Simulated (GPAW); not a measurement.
# Optical spectrum of Ga2O3, level by level, part 2 of 2

How far do the settings move the optical read-outs of Ga2O3?

GPAW 26.7.0; DFT, PBE, plane-wave PAW (GPAW data sets), scalar-relativistic, RPA, optical limit.

So far, electronic dielectric constant ε∞, mean over x, y and z (by symmetry where fewer were run): step 4 (dielectric function, RPA) 3.78.

### Step 8. ALDA kernel with scissors of 0.5 eV

Level of this step: DFT, PBE, plane-wave PAW (GPAW data sets), scalar-relativistic, linear-response TDDFT with the ALDA kernel, optical limit (GPAW).

File df.py:

```python
from gpaw.response.df import DielectricFunction

df = DielectricFunction('full.gpw', frequencies={'type': 'nonlinear', 'domega0': 0.03, 'omega2': 8},
                        ecut=50,
                        eta=0.12,
                        nbands=63,
                        eshift=0.5,
                        txt='df.txt')
for direction in ['x', 'y', 'z']:
    df.get_dielectric_function(xc='ALDA', direction=direction, filename=f'df_{direction}.csv')
```

Run with:

```bash
> OMP_NUM_THREADS=1 python df.py
```

Numbers of over 12 decimals in the logs are rounded to 6 here.

The log of the run:

```text
Using integrator: PointIntegrator
NonLinearFrequencyDescriptor(from 0.000 to 45.517 eV, 453 points)
Nonperiodic BCs:  [False False False]
Using integrator: PointIntegrator
NonLinearFrequencyDescriptor(from 0.000 to 45.517 eV, 453 points)
Nonperiodic BCs:  [False False False]

Calculating chi0 body with:
    Ground state adapter containing:
    Number of spins: 1
    Number of kpoints: 405
    Number of irreducible kpoints: 115
    Number of completely occupied states: 24
    Number of partially occupied states: 24

    Linear response parametrization:
    q_c: [0.0, 0.0, 0.0]
[...]
Calculating chi0 optical extensions with:
    Ground state adapter containing:
    Number of spins: 1
    Number of kpoints: 405
    Number of irreducible kpoints: 115
    Number of completely occupied states: 24
    Number of partially occupied states: 24

    Linear response parametrization:
    Number of frequency points: 453
    Planewave cutoff: 50.0
    Number of bands: 63
    Number of planewaves: 83
    Broadening (eta): 0.12
Integrating chi0 head and wings.

Symmetries of q_c:
    Direct symmetries (Uq -> q): 4
    Indirect symmetries (TUq -> q): 0
In total 4 allowed symmetries.

115 groups of equivalent kpoints. 71.604938% reduction.

Integral kind: spectral function wings
```

Wall time 3.8 min (1 thread of Arm Neoverse V1, shared host); peak memory 0.88 GiB.

Read-outs, printed or worked out from the files:

* electronic dielectric constant ε∞, mean over x, y and z (by symmetry where fewer were run): 3.655

The runs together, line E ∥ x. The Im ε, E ∥ x by photon energy; read off at these points:

| photon energy (eV) | base run | ALDA kernel with scissors of 0.5 eV |
| --- | --- | --- |
| 0.00 | 0 | 0 |
| 0.50 | 0.00678 | 0.00509 |
| 1.00 | 0.0147 | 0.0108 |
| 1.50 | 0.0261 | 0.0180 |
| 2.00 | 0.0493 | 0.0289 |
| 2.50 | 0.185 | 0.0517 |
| 3.00 | 0.466 | 0.187 |
| 3.50 | 1.19 | 0.469 |
| 3.89 | 1.33 | 1.02 |
| 4.00 | 1.22 | 1.19 |
| 4.50 | 1.08 | 1.22 |
| 5.00 | 1.63 | 1.08 |
| 5.12 | 1.70 | 1.07 |
| 5.50 | 1.44 | 1.64 |
| 6.00 | 1.71 | 1.43 |
| 6.50 | 2.05 | 1.71 |
| 6.93 | 2.79 | 1.94 |
| 7.00 | 2.73 | 2.05 |
| 7.44 | 2.95 | 2.78 |
| 7.50 | 2.89 | 2.73 |
| 8.00 | 2.71 | 2.88 |
| 8.50 | 3.15 | 2.75 |
| 8.89 | 3.30 | 3.26 |
| 9.00 | 3.25 | 3.22 |
| 9.50 | 3.23 | 3.38 |
| 9.82 | 3.18 | 3.44 |
| 10.00 | 3.14 | 3.38 |
| 10.50 | 3.04 | 3.25 |
| 11.00 | 2.82 | 3.14 |
| 11.50 | 2.60 | 2.91 |
| 12.00 | 2.41 | 2.65 |
| 12.50 | 2.57 | 2.51 |
| 13.00 | 2.53 | 2.68 |
| 13.50 | 2.55 | 2.66 |

ε∞ goes from 3.78 to 3.65, at about the same cost with the bands' step included (this step alone took 3.8 min, against 3.3 min). Kernel and scissors change together here, so their effects are mixed.

### Step 9. ALDA kernel with scissors of 1 eV

Edit df.py of step 8 so:

```diff
@@ -6,3 +6,3 @@
                         nbands=63,
-                        eshift=0.5,
+                        eshift=1,
                         txt='df.txt')
```

Run with:

```bash
> OMP_NUM_THREADS=1 python df.py
```

The log of the run:

```text
Using integrator: PointIntegrator
NonLinearFrequencyDescriptor(from 0.000 to 45.517 eV, 453 points)
Nonperiodic BCs:  [False False False]
Using integrator: PointIntegrator
NonLinearFrequencyDescriptor(from 0.000 to 45.517 eV, 453 points)
Nonperiodic BCs:  [False False False]

Calculating chi0 body with:
    Ground state adapter containing:
    Number of spins: 1
    Number of kpoints: 405
    Number of irreducible kpoints: 115
    Number of completely occupied states: 24
    Number of partially occupied states: 24

    Linear response parametrization:
    q_c: [0.0, 0.0, 0.0]
[...]
Calculating chi0 optical extensions with:
    Ground state adapter containing:
    Number of spins: 1
    Number of kpoints: 405
    Number of irreducible kpoints: 115
    Number of completely occupied states: 24
    Number of partially occupied states: 24

    Linear response parametrization:
    Number of frequency points: 453
    Planewave cutoff: 50.0
    Number of bands: 63
    Number of planewaves: 83
    Broadening (eta): 0.12
Integrating chi0 head and wings.

Symmetries of q_c:
    Direct symmetries (Uq -> q): 4
    Indirect symmetries (TUq -> q): 0
In total 4 allowed symmetries.

115 groups of equivalent kpoints. 71.604938% reduction.

Integral kind: spectral function wings
```

Wall time 4 min (1 thread); peak memory 0.88 GiB.

This step gave:

- electronic dielectric constant ε∞, mean over x, y and z (by symmetry where fewer were run): 3.517

The runs together, line E ∥ x. Table of Im ε, E ∥ x by photon energy; read off at these points:

| photon energy (eV) | base run | ALDA kernel with scissors of 1 eV |
| --- | --- | --- |
| 0.00 | 0 | 0 |
| 0.50 | 0.00678 | 0.00397 |
| 1.00 | 0.0147 | 0.00828 |
| 1.50 | 0.0261 | 0.0134 |
| 2.00 | 0.0493 | 0.0202 |
| 2.50 | 0.185 | 0.0307 |
| 3.00 | 0.466 | 0.0533 |
| 3.50 | 1.19 | 0.188 |
| 3.89 | 1.33 | 0.337 |
| 4.00 | 1.22 | 0.470 |
| 4.50 | 1.08 | 1.19 |
| 5.00 | 1.63 | 1.22 |
| 5.12 | 1.70 | 1.15 |
| 5.50 | 1.44 | 1.07 |
| 6.00 | 1.71 | 1.63 |
| 6.50 | 2.05 | 1.43 |
| 6.93 | 2.79 | 1.71 |
| 7.00 | 2.73 | 1.71 |
| 7.44 | 2.95 | 1.96 |
| 7.50 | 2.89 | 2.05 |
| 8.00 | 2.71 | 2.72 |
| 8.50 | 3.15 | 2.87 |
| 8.89 | 3.30 | 2.69 |
| 9.00 | 3.25 | 2.75 |
| 9.50 | 3.23 | 3.22 |
| 10.00 | 3.14 | 3.39 |
| 10.31 | 3.02 | 3.44 |
| 10.50 | 3.04 | 3.38 |
| 11.00 | 2.82 | 3.25 |
| 11.50 | 2.60 | 3.15 |
| 12.00 | 2.41 | 2.92 |
| 12.50 | 2.57 | 2.66 |
| 13.00 | 2.53 | 2.51 |
| 13.50 | 2.55 | 2.68 |

ε∞ goes from 3.78 to 3.52, at about the same cost with the bands' step included (this step alone took 4 min, against 3.3 min). Kernel and scissors change together here, so their effects are mixed.

### Step 10. Runs side by side

Times include the step that made the bands; memory is that of the last step alone.

Times are for 1 thread of Arm Neoverse V1, shared host. The runs compared:

| no. | run | electronic dielectric constant ε∞, mean over x, y and z (by symmetry where fewer were run) | time | memory (GiB) |
| --- | --- | --- | --- | --- |
| 1 | dielectric function, RPA | 3.775 | 20 min | 0.43 |
| 2 | scissors of 2 eV | 3.256 | 20 min | 0.43 |
| 3 | scissors of 3 eV | 3.072 | 20 min | 0.43 |
| 4 | ALDA kernel | 3.813 | 21 min | 0.88 |
| 5 | ALDA kernel with scissors of 0.5 eV | 3.655 | 21 min | 0.88 |
| 6 | ALDA kernel with scissors of 1 eV | 3.517 | 21 min | 0.88 |

### Step 11. What came out

| Item | Value |
| --- | --- |
| electronic dielectric constant ε∞, mean over x, y and z (by symmetry where fewer were run) (RPA) | 3.78 |

In words: ε∞ moves most in “scissors of 3 eV” (-19 %), “scissors of 2 eV” (-14 %) and “ALDA kernel with scissors of 1 eV” (-7 %). On the mesh the gap is 2.42 eV and the least direct gap 2.45 eV. Across the runs of step 10 the electronic dielectric constant ε∞, mean over x, y and z (by symmetry where fewer were run) runs from 3.07 (scissors of 3 eV) to 3.81 (ALDA kernel). In the base spectrum excitons and phonon-assisted transitions are missing; PBE gaps are as a rule too small, which pulls the onset down and ε∞ up. In this version of GPAW the matrix elements of the optical limit are incomplete, which can lower ε − 1 by up to a tenth where first-row anions or d states rule, and shift it by more in d metals. In the base run the sum runs over mesh points 0.24 Å⁻¹ apart with no interpolation, so peaks are partly noise of the mesh and static values carry its error.

[Machine, clock and banner lines and Python warnings are left out of the logs.]

[Logs are printed without paths, hosts, clocks, repeated set-up lines and the standing remarks that a program may print on its own settings, such as how far it seeks lower states.]

[Hosts, paths, dates, database ids (printed as entryN), source tags and the programs' standing remarks are cut or masked in the printed files.]
